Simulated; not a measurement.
# Ti (P6_3/mmc, 2 atoms in the cell): energy less the reference against strain, fitted and tested on a withheld row

System: Ti (P6_3/mmc, 2 atoms in the cell), 2 Ti in the cell. From the study “Ti (P6_3/mmc, 2 atoms in the cell): modes against biaxial strain in the (0001) plane, that of a and b”.

Method: DFT LDA, scalar-relativistic, plane waves, PAW; PAW set soft_1. Settings shared by all rows: cutoff 420 eV. The PAW files were made for PBE; the program adapts parts of them to the functional of the run, but their partial waves stay those of PBE, an approximation that was not tested in this session. Only the zone centre was solved, so an instability at another wavevector cannot show here.

Stress is positive in compression; energies are extrapolated to zero smearing, and E0 is that at rest; the edges not held and the atoms are relaxed in each cell; all runs use 18×18×12 k points and Methfessel-Paxton smearing of 0.2 eV.

Results; the value marked ? is withheld:

```csv
strain (%),energy less the reference (meV/atom)
-4,33.02
-3,18.77
-2,8.35
-1,?
0,0.00
1,1.97
2,7.88
3,17.59
4,30.73
```

Fit the rows given and predict the energy less the reference at strain = -1 %.

**Law.** Counted from rest, the energy starts with the square of the strain, and a cubic term holds the first anharmonic part. In symbols, E = c2 x² + c3 x³, x in %, with energy less the reference in meV/atom.

**Fit.** Least squares on 7 rows gives c2 = 2.0002 and c3 = -0.018633.

```csv
strain (%),computed,fit,computed − fit
-4,33.02,33.196,-0.176
-3,18.77,18.505,0.265
-2,8.35,8.150,0.200
1,1.97,1.982,-0.012
2,7.88,7.852,0.028
3,17.59,17.499,0.091
4,30.73,30.811,-0.081
```

The cubic term is negative, so stretching costs less than compression of the same size.

**Prediction.** At strain = -1 % the law predicts 2.019 meV/atom. The computed value is 2.09 meV/atom, 0.071 above the prediction. The row lies between fitted rows, so this is an interpolation. The miss is smaller than the rms residual of the fit, 0.150.

Measured cost of this study's runs, whether or not they are used above (LDA, Ti, 2 atoms, cutoff 420 eV), all on 4 threads of Intel Xeon at 2.50GHz (Skylake/Cascade Lake), shared host:

| run | k-mesh | runs | wall time |
| --- | --- | --- | --- |
| cell relaxation | 9×9×4 | 1 | 6.7 s |
| cell relaxation | 18×18×10 | 1 | 19 s |
| cell relaxation | 18×18×12 | 9 | 15 to 21 s each |
| DFPT phonons | 18×18×12 | 9 | 52 to 63 s each |

[Logs are printed without paths, hosts, clocks, repeated set-up lines and the standing remarks that a program may print on its own settings, such as how far it seeks lower states.]

[Hosts, paths, dates, database ids (printed as entryN), source tags and the programs' standing remarks are cut or masked in the printed files.]
